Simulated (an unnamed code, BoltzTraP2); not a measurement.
**Strain and the band edges of AgI**

Wanted: volume and shear deformation potentials of AgI, with elastic constants from the same runs. The cell was relaxed beforehand at this level; its volume lies 12.7 % under that of the starting entry.

Program: the unnamed code. Level of theory: DFT LDA, scalar-relativistic, plane waves, PAW. Results are calculated unless marked as measured.

## 1. Starting point

Symmetry: I-4m2, No. 119, tetragonal system. Conventional cell: a = 4.491 Å, b = 4.491 Å, c = 6.343 Å, α = 90.00°, β = 90.00°, γ = 90.00°. Ag has 4 I at 2.75 Å nearest. Nearest to I lie 4 Ag at 2.75 Å. Farther neighbours and most contacts between anions are not listed.

## 2. Tighter thresholds

The runs that follow take small differences, which need a base closer to rest than an ordinary relaxation gives.

The input, input.yaml:

```yaml
crystal:
  lattice:
    - [-2.2453025897, 2.2453025897, 3.1716346737]
    - [2.2453025897, -2.2453025897, 3.1716346737]
    - [2.2453025897, 2.2453025897, -3.1716346737]
  atoms:
    - { symbol: Ag, position: [0.25, 0.75, 0.5] }
    - { symbol: I, position: [0.0, 0.0, 0.0] }
kpoints:
  mp_grid: { grid: [8, 8, 8] }
hamiltonian:
  xc: lda
scf:
  occupations: { method: fixed }
output:
  forces: true
  stress: true
  eigenvalues: true
relax:
  adjacent_minimum: "off"
  f_tol: 0.001
  max_steps: 60
  cell: { stress_tol: 0.01 }
```

Command:

```sh
dft run input.yaml --threads 2 --pin off --max-ram 5120MiB --backend cpu --events-out ev --progress --plain --runs-dir out
```

Numbers of over 12 decimals in the logs are rounded to 6 here.

The program printed:

```text
Engine: dft, aarch64-unknown-linux-gnu
Pseudopotentials: kind: paw
Pseudopotential: Ag, paw, valence charge 19, recommended cutoff 420 eV (normal), Ag.paw
Pseudopotential: I, paw, valence charge 17, recommended cutoff 420 eV (normal), I.paw
Functional definition: SPW92
  exchange = slater_x
  correlation = pw_c
Crystal: 2 atoms, lattice volume = 63.958 Å³
Basis set: ecut = 420 eV, 1243 PW (Γ)
[...]
F+E_penalty+E_count = -14814.30895800 eV   max|allowed force component| = 2.429e-17 eV/Å   (the final SCF, on the basis selected at the relaxed cell)
  cell:  # Å, volume = 63.9577 Å³
    - [-2.2453025897, 2.2453025897, 3.1716346737]
    - [2.2453025897, -2.2453025897, 3.1716346737]
    - [2.2453025897, 2.2453025897, -3.1716346737]
  atoms:
    - { symbol: Ag, position: [0.250000, 0.750000, 0.500000] }
    - { symbol: I, position: [0.0, 0.0, 0.0] }
[key lines of the parts left out:]
SCF converged after 7 iterations
Free energy (F): -14814.308958 eV
Fermi energy:    7.537807 eV
P = ⅓ Tr σ = -0.0032 GPa (-0.032 kbar)
```

The job ended after 8.4 s (2 threads of Arm Neoverse V2, shared host; peak memory 0.39 GiB).

Little changed from the start: no atom moved by 0.005 Å and no cell edge by 0.1 %.

This step gave:

```yaml
free_energy: -14814.3090 eV
pressure: -0.003192 GPa
energy_per_atom: -7407.1545 eV
volume_per_atom: 31.98 Å³
vbm_k: 0, 0, 0
cbm_k: 0, 0, 0
gap_on_the_ground_state_mesh: 1.056 eV
direct_gap_on_the_ground_state_mesh: 1.056 eV
```

## 3. Effective masses

Central differences along 13 directions give the curvature at each extremum. Two step lengths are used, which the caption names.

input.yaml, the sections that differ from step 2:

```yaml
scf:
  occupations: { method: gaussian, width: 0.01 }
  n_extra_bands: 8
output:
  eigenvalues: true
  eigenstates:
    kpoints:
      - [0.0, 0.0, 0.0]
      - [-0.002858808, 0.002858808, 0.002858808]
      - [0.002858808, -0.002858808, 0.002858808]
      - [0.004038251, 0.004038251, -0.004038251]
      - [0.0, 0.0, 0.004042965]
      - [-0.004042965, 0.004042965, 0.0]
      - [0.000833992, 0.004876957, -0.000833992]
      - [-0.004876957, -0.000833992, 0.004876957]
      [... 98 more points cut here ...]
checkpoint:
  read: start.run
  write: ck
  compress: false
  write_wavefunctions: false
  write_every: 100000
# crystal, kpoints, hamiltonian: as in step 2
# relax: removed
```

The program printed:

```text
[...]
Crystal: 2 atoms, lattice volume = 63.958 Å³
Basis set: ecut = 420 eV, 1243 PW (Γ)
Bands: 26, of which v1, the nominal top of the filled ones, is band 18 counted from 1 (17 counted from 0)
Symmetry: 8 space group operations
[...]
k-points: 59 of 512 (time reversal used)
[...]
--- Band table (eV; the first three rows and the last of 59) ---
  k-point 0: bands = [... 14 lower, 4.1124, 7.5354, 7.5354, 7.5378, 8.5939, 13.0756, 13.0756, 13.0775, ... 4 higher]
  k-point 1: bands = [... 14 lower, 4.1269, 6.7832, 7.1982, 7.2014, 9.5776, 12.4148, 13.5321, 13.5360, ... 4 higher]
  k-point 2: bands = [... 14 lower, 4.1627, 5.8729, 6.4720, 6.4763, 10.7981, 11.5337, 14.6662, 14.6761, ... 4 higher]
  k-point 58: bands = [... 14 lower, 4.2430, 4.6170, 5.4868, 5.4868, 10.7631, 11.1953, 16.0340, 17.2649, ... 4 higher]
[key lines of the parts left out:]
SCF converged after 3 iterations
Free energy (F): -14814.308958 eV
Fermi energy:    8.065838 eV
```

Run time: 9.5 s. Hardware: 2 threads; peak memory 0.38 GiB.

Numbers from this step:

```
gap                             : 1.056 eV
least direct gap at the extrema : 1.056 eV
```

Principal masses from central differences at 0.008 and 0.03 1/Å; none where several bands meet, where no mass tensor could be fitted or where the gap at the point is too small for a parabola; none for the valence maximum, since another band lies close below it and the curvature changes within a few kT or between the two step lengths. Band extrema:

| band | point | k1 | k2 | k3 | valleys in the zone | degeneracy | E - E_VBM (eV) | direct gap there (eV) | m1 (m_e) | m2 (m_e) | m3 (m_e) | DOS mass of one valley (m_e) | conductivity mass (m_e) | non-parabolicity (1/eV) |
| --- | --- | --- | --- | --- | --- | --- | --- | --- | --- | --- | --- | --- | --- | --- |
| conduction | Γ | 0 | 0 | 0 | 1 | 1 | 1.056 | 1.056 | 0.133 | 0.133 | 0.133 | 0.133 | 0.133 | - |
| valence | Γ | 0 | 0 | 0 | 1 | 1 | 0 | 1.056 | - | - | - | - | - | - |

The refined gap is 1.056 eV, within a few meV of the value on the ground-state mesh. Spin–orbit coupling is left out, and with these heavy atoms it can move the edges and change the masses.

## 4. Strained cell: uniform, +0.5 %

Uniform scaling of the cell gives the volume potentials and the stiffness against it.

The cell differs from the one that the last finished run ended in (a 4.488 → 4.510 Å, b 4.488 → 4.510 Å, c 4.488 → 4.510 Å).

The input, input.yaml:

```yaml
crystal:
  lattice:
    - [-2.2565291026, 2.2565291026, 3.1874928471]
    - [2.2565291026, -2.2565291026, 3.1874928471]
    - [2.2565291026, 2.2565291026, -3.1874928471]
  atoms:
    - { symbol: Ag, position: [0.25, 0.75, 0.5] }
    - { symbol: I, position: [0.0, 0.0, 0.0] }
kpoints:
  mp_grid: { grid: [8, 8, 8] }
hamiltonian:
  xc: lda
scf:
  occupations: { method: gaussian, width: 0.01 }
  n_extra_bands: 6
output:
  forces: true
  stress: true
  eigenvalues: true
  eigenstates: { kpoints: [[0.0, 0.0, 0.0], [0.0, 0.0, 0.0]] }
  write_potential: true
  volumetric_format: npy
```

The program printed:

```text
[...]
Crystal: 2 atoms, lattice volume = 64.922 Å³
Basis set: ecut = 420 eV, 1243 PW (Γ)
Bands: 24, of which v1, the nominal top of the filled ones, is band 18 counted from 1 (17 counted from 0)
Symmetry: 8 space group operations
[...]
k-points: 59 of 512 (time reversal used)
[...]
k-point 0: bands = [... 14 lower, 3.9492, 7.2980, 7.2980, 7.3004, 8.3551, 12.8648, 12.8648, 12.8666, ... 2 higher]
  k-point 1: bands = [... 14 lower, 3.9632, 6.5582, 6.9716, 6.9747, 9.3254, 12.2088, 13.3106, 13.3145, ... 2 higher]
  k-point 2: bands = [... 14 lower, 3.9979, 5.6642, 6.2654, 6.2697, 10.5453, 11.3288, 14.4232, 14.4329, ... 2 higher]
  k-point 58: bands = [... 14 lower, 4.0758, 4.4427, 5.3043, 5.3043, 10.5662, 10.9687, 15.7386, 16.9717, ... 2 higher]
[key lines of the parts left out:]
SCF converged after 6 iterations
Free energy (F): -14814.307135 eV
Fermi energy:    7.827738 eV
P = ⅓ Tr σ = -0.5985 GPa (-5.985 kbar)
```

It took 5 s on 2 threads; peak memory 0.39 GiB; 9.8 s of CPU time.

From the run's Fermi level; bands 1 to 18 are filled. Levels at the listed points:

| k1 | k2 | k3 | band 16 (eV) | band 17 (eV) | band 18 (eV) | band 19 (eV) | band 20 (eV) | band 21 (eV) |
| --- | --- | --- | --- | --- | --- | --- | --- | --- |
| 0 | 0 | 0 | -0.5297 | -0.5297 | -0.5274 | 0.5274 | 5.037 | 5.037 |
| 0 | 0 | 0 | -0.5297 | -0.5297 | -0.5274 | 0.5274 | 5.037 | 5.037 |

The pressure is -0.60 GPa.

The run ends at a pressure of -0.60 GPa.

## 5. Strained cell: uniform, -0.5 %

The opposite sign, so that central differences cancel the even orders.

The cell differs from the one that the last finished run ended in (a 4.510 → 4.466 Å, b 4.510 → 4.466 Å, c 4.510 → 4.466 Å).

input.yaml, the sections that differ from step 4:

```yaml
crystal:
  lattice:
    - [-2.2340760768, 2.2340760768, 3.1557765003]
    - [2.2340760768, -2.2340760768, 3.1557765003]
    - [2.2340760768, 2.2340760768, -3.1557765003]
  atoms:
    - { symbol: Ag, position: [0.25, 0.75, 0.5] }
    - { symbol: I, position: [0.0, 0.0, 0.0] }
# kpoints, hamiltonian, scf, output: as in step 4
```

The program printed:

```text
[...]
Crystal: 2 atoms, lattice volume = 63.003 Å³
Basis set: ecut = 420 eV, 1243 PW (Γ)
Bands: 24, of which v1, the nominal top of the filled ones, is band 18 counted from 1 (17 counted from 0)
Symmetry: 8 space group operations
[...]
k-points: 59 of 512 (time reversal used)
[...]
k-point 0: bands = [... 14 lower, 4.2785, 7.7781, 7.7781, 7.7805, 8.8382, 13.2908, 13.2908, 13.2928, ... 2 higher]
  k-point 1: bands = [... 14 lower, 4.2934, 7.0134, 7.4297, 7.4329, 9.8352, 12.6251, 13.7583, 13.7623, ... 2 higher]
  k-point 2: bands = [... 14 lower, 4.3304, 6.0863, 6.6828, 6.6873, 11.0545, 11.7442, 14.9143, 14.9244, ... 2 higher]
  k-point 58: bands = [... 14 lower, 4.4131, 4.7946, 5.6730, 5.6730, 10.9645, 11.4257, 16.3367, 17.5638, ... 2 higher]
[key lines of the parts left out:]
SCF converged after 7 iterations
Free energy (F): -14814.307087 eV
Fermi energy:    8.309357 eV
P = ⅓ Tr σ = 0.6438 GPa (6.438 kbar)
```

It took 5.5 s on 2 threads; peak memory 0.39 GiB; 11 s of CPU time.

From the run's Fermi level; bands 1 to 18 are filled. Levels at the listed points:

| k1 | k2 | k3 | band 16 (eV) | band 17 (eV) | band 18 (eV) | band 19 (eV) | band 20 (eV) | band 21 (eV) |
| --- | --- | --- | --- | --- | --- | --- | --- | --- |
| 0 | 0 | 0 | -0.5312 | -0.5312 | -0.5288 | 0.5288 | 4.981 | 4.981 |
| 0 | 0 | 0 | -0.5312 | -0.5312 | -0.5288 | 0.5288 | 4.981 | 4.981 |

The pressure is 0.64 GPa.

The run ends at a pressure of 0.64 GPa.

## 6. Strained cell: along x, +0.5 %

A stretch along x gives the potentials and stresses for that axis.

The cell differs from the one that the last finished run ended in (a 4.466 → 4.494 Å, b 4.466 → 4.494 Å, c 4.466 → 4.494 Å, α 120.0 → 119.7°).

input.yaml, the sections that differ from step 5:

```yaml
crystal:
  lattice:
    - [-2.2565291026, 2.2453025897, 3.1716346737]
    - [2.2565291026, -2.2453025897, 3.1716346737]
    - [2.2565291026, 2.2453025897, -3.1716346737]
  atoms:
    - { symbol: Ag, position: [0.25, 0.75, 0.5] }
    - { symbol: I, position: [0.0, 0.0, 0.0] }
relax:
  adjacent_minimum: "off"
  f_tol: 0.002
  max_steps: 30
# kpoints, hamiltonian, scf, output: as in step 5
```

The program printed:

```text
[...]
k-point 94: bands = [... 14 lower, 4.1890, 4.5641, 5.4095, 5.4357, 10.6887, 11.1104, 15.9493, 17.1646, ... 2 higher]
--- Relaxed structure (3 steps of the walk, 3 accepted, 0 SCFs on fresh bases) ---
  F+E_penalty+E_count = -14814.30868522 eV   max|allowed force component| = 7.150e-4 eV/Å
  atoms:
    - { symbol: Ag, position: [0.249334, 0.749334, 0.500000] }
    - { symbol: I, position: [0.000665587, 0.000665587, 0] }
[key lines of the parts left out:]
SCF converged after 2 iterations
Free energy (F): -14814.308685 eV
Fermi energy:    7.987410 eV
P = ⅓ Tr σ = -0.2077 GPa (-2.077 kbar)
```

Run time: 19 s. Hardware: 2 threads; peak memory 0.45 GiB.

No atom moved by 0.005 Å in the relaxation.

From the run's Fermi level; bands 1 to 18 are filled. Levels at the listed points:

| k1 | k2 | k3 | band 16 (eV) | band 17 (eV) | band 18 (eV) | band 19 (eV) | band 20 (eV) | band 21 (eV) |
| --- | --- | --- | --- | --- | --- | --- | --- | --- |
| 0 | 0 | 0 | -0.5361 | -0.5308 | -0.5262 | 0.5262 | 4.989 | 5.022 |
| 0 | 0 | 0 | -0.5361 | -0.5308 | -0.5262 | 0.5262 | 4.989 | 5.022 |

## 7. Strained cell: along x, -0.5 %

The same strain reversed: the difference of the two runs gives the linear term.

The cell differs from the one that the last finished run ended in (a 4.494 → 4.482 Å, b 4.494 → 4.482 Å, c 4.494 → 4.482 Å, α 119.7 → 120.2°, γ 90.2 → 89.9°).

input.yaml, the sections that differ from step 6:

```yaml
crystal:
  lattice:
    - [-2.2340760768, 2.2453025897, 3.1716346737]
    - [2.2340760768, -2.2453025897, 3.1716346737]
    - [2.2340760768, 2.2453025897, -3.1716346737]
  atoms:
    - { symbol: Ag, position: [0.25, 0.75, 0.5] }
    - { symbol: I, position: [0.0, 0.0, 0.0] }
# kpoints, hamiltonian, scf, output, relax: as in step 6
```

The program printed:

```text
[...]
Crystal: 2 atoms, lattice volume = 63.638 Å³
Basis set: ecut = 420 eV, 1243 PW (Γ)
Bands: 24, of which v1, the nominal top of the filled ones, is band 18 counted from 1 (17 counted from 0)
Symmetry: 4 space group operations
[...]
k-points: 95 of 512 (time reversal used)
[...]
k-point 94: bands = [... 14 lower, 4.2972, 4.6703, 5.5392, 5.5643, 10.8324, 11.2867, 16.1196, 17.3648, ... 2 higher]
--- Relaxed structure (3 steps of the walk, 3 accepted, 0 SCFs on fresh bases) ---
  F+E_penalty+E_count = -14814.30870888 eV   max|allowed force component| = 7.125e-4 eV/Å
  atoms:
    - { symbol: Ag, position: [0.250715, 0.750715, 0.500000] }
    - { symbol: I, position: [-0.000715166, -0.000715166, 0] }
[key lines of the parts left out:]
SCF converged after 2 iterations
Free energy (F): -14814.308709 eV
Fermi energy:    8.147142 eV
P = ⅓ Tr σ = 0.2061 GPa (2.061 kbar)
```

Elapsed: 19 s, on 2 threads; peak memory 0.45 GiB.

Hardly anything moved in the relaxation; the energy changed by under 0.2 meV an atom.

From the run's Fermi level; bands 1 to 18 are filled. Levels at the listed points:

| k1 | k2 | k3 | band 16 (eV) | band 17 (eV) | band 18 (eV) | band 19 (eV) | band 20 (eV) | band 21 (eV) |
| --- | --- | --- | --- | --- | --- | --- | --- | --- |
| 0 | 0 | 0 | -0.5325 | -0.532 | -0.5275 | 0.5275 | 4.973 | 4.999 |
| 0 | 0 | 0 | -0.5325 | -0.532 | -0.5275 | 0.5275 | 4.973 | 4.999 |

[end of part 1 of 2]

[Launcher and loader lines and one remark on files are left out of these logs.]

[Logs are printed without paths, hosts, clocks, repeated set-up lines and the standing remarks that a program may print on its own settings, such as how far it seeks lower states.]

[Hosts, paths, dates, database ids (printed as entryN), source tags and the programs' standing remarks are cut or masked in the printed files.]
